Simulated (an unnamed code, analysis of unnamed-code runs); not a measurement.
## Does the charge change how S moves in SrAl2S4 (Cccm)?

Aim: compare the barrier of one jump in SrAl2S4 (Cccm) across charge states. The case: V_S hop (3.4 Å), in a cell of 56 host atoms with 1 S taken out.

Method: migration barriers of one hop by charge state from climbing-image bands, PBEsol; no image-charge correction, which largely cancels along a path, in analysis of the unnamed code runs 0.2.0.

**1. The structure**

The cell holds 55 atoms: 8 Sr, 16 Al and 31 S. Its edges and angles: a = 14.695 Å, b = 11.978 Å, c = 11.937 Å, α = 75.8°, β = 52.2°, γ = 52.0°. It derives from SrAl2S4 (space group Cccm). Nearest the centre at fractional (0.501, 0.501, 0.749): Al14 at 1.48 Å, Al12 at 1.48 Å, S48 at 1.70 Å, S30 at 3.33 Å, S28 at 3.33 Å, S32 at 3.48 Å, S26 at 3.48 Å, S31 at 3.51 Å.

Structure file:

```xyz
55
Lattice="0.0000 10.3668 10.4148 5.9171 0.0000 10.4148 5.9171 10.3668 0.0000" Properties=species:S:1:pos:R:3 pbc="T T T"
Sr    5.9171    5.1834   13.0185
Sr    8.8756   10.3668   13.0185
Sr    2.9585   10.3668   13.0185
Sr    5.9171   15.5502   13.0185
Sr    5.9171    5.1834    7.8111
Sr    8.8756   10.3668    7.8111
Sr    2.9585   10.3668    7.8111
Sr    5.9171   15.5502    7.8111
Al    5.9242    2.4717   10.4148
Al    8.8828    7.6551   10.4148
Al    2.9657    7.6551   10.4148
Al    5.9242   12.8385   10.4148
Al    5.9100    7.8951   10.4148
Al    8.8685   13.0785   10.4148
Al    2.9514   13.0785   10.4148
Al    5.9100   18.2619   10.4148
Al    2.9514    7.6551    5.2074
Al    5.9100   12.8385    5.2074
Al    5.9100   12.8385   15.6222
Al    8.8685   18.0219   15.6222
Al    2.9657    2.7117    5.2074
Al    5.9242    7.8951    5.2074
Al    5.9242    7.8951   15.6222
Al    8.8828   13.0785   15.6222
S     4.5410    4.2992   10.4148
S     7.4995    9.4826   10.4148
S     1.5824    9.4826   10.4148
S     4.5410   14.6660   10.4148
S     7.2932    6.0677   10.4148
S    10.2518   11.2511   10.4148
S     4.3347   11.2511   10.4148
S     7.2932   16.4345   10.4148
S     1.3761    4.2992    5.2074
S     4.3347    9.4826    5.2074
S     4.3347    9.4826   15.6222
S     7.2932   14.6660   15.6222
S     4.5410    6.0677    5.2074
S     7.4995   11.2511    5.2074
S     7.4995   11.2511   15.6222
S    10.4580   16.4345   15.6222
S     7.3964    7.7751   13.9023
S    10.3549   12.9585   13.9023
S     4.4378   12.9585   13.9023
S     7.3964   18.1419   13.9023
S     1.4793    2.5917    1.7199
S     4.4378    7.7751    1.7199
S     4.4378    7.7751   12.1347
S     7.3964   12.9585   12.1347
S     4.4378    2.5917    6.9273
S     7.3964    7.7751    6.9273
S     1.4793    7.7751    6.9273
S     4.4378   12.9585    6.9273
S     4.4378    7.7751    8.6949
S     7.3964   12.9585   19.1097
S    10.3549   18.1419   19.1097
```

The cell's shortest repeat is 11.8 Å.

**2. The bands**

Climbing-image bands with the unnamed code at one point at (¼, ¼, ¼), on 4 threads of Arm Neoverse V1, shared host:

```csv
charge,moment (μB),images,iterations,energies along the band (eV),time
+2,0,5,9,"0.00, 0.40, 1.16, 1.68, 1.16, 0.40, 0.00",14 min
0,0,5,15,"0.00, 0.72, 1.69, 2.89, 1.74, 0.75, 0.00",23 min
```

**3. Barriers and rates**

Arrhenius rates with an assumed prefactor of 1e13 per second. Table of hop rate by temperature:

```csv
temperature (K),charge +2 (1/s),charge +0 (1/s)
200,4.9e-30,1.9e-60
300,6.2e-16,3.4e-36
400,7.0e-9,4.4e-24
600,0.0790,5.8e-12
800,265,6.6e-6
1000,34571,0.0287
```

**4. What came out**

```json
{"barrier at charge plus 2": "1.68 eV", "barrier at charge 0": "2.89 eV"}
```

In words: The barrier is lowest at charge +2 (1.68 eV) and highest at 0 (2.89 eV). No image-charge correction is applied. The order of the top as a saddle was not checked for all atoms, so a bent path could be lower. Keep in mind: one k-point off the zone centre stands for the whole zone.

[Logs are printed without paths, hosts, clocks, repeated set-up lines and the standing remarks that a program may print on its own settings, such as how far it seeks lower states.]

[Hosts, paths, dates, database ids (printed as entryN), source tags and the programs' standing remarks are cut or masked in the printed files.]
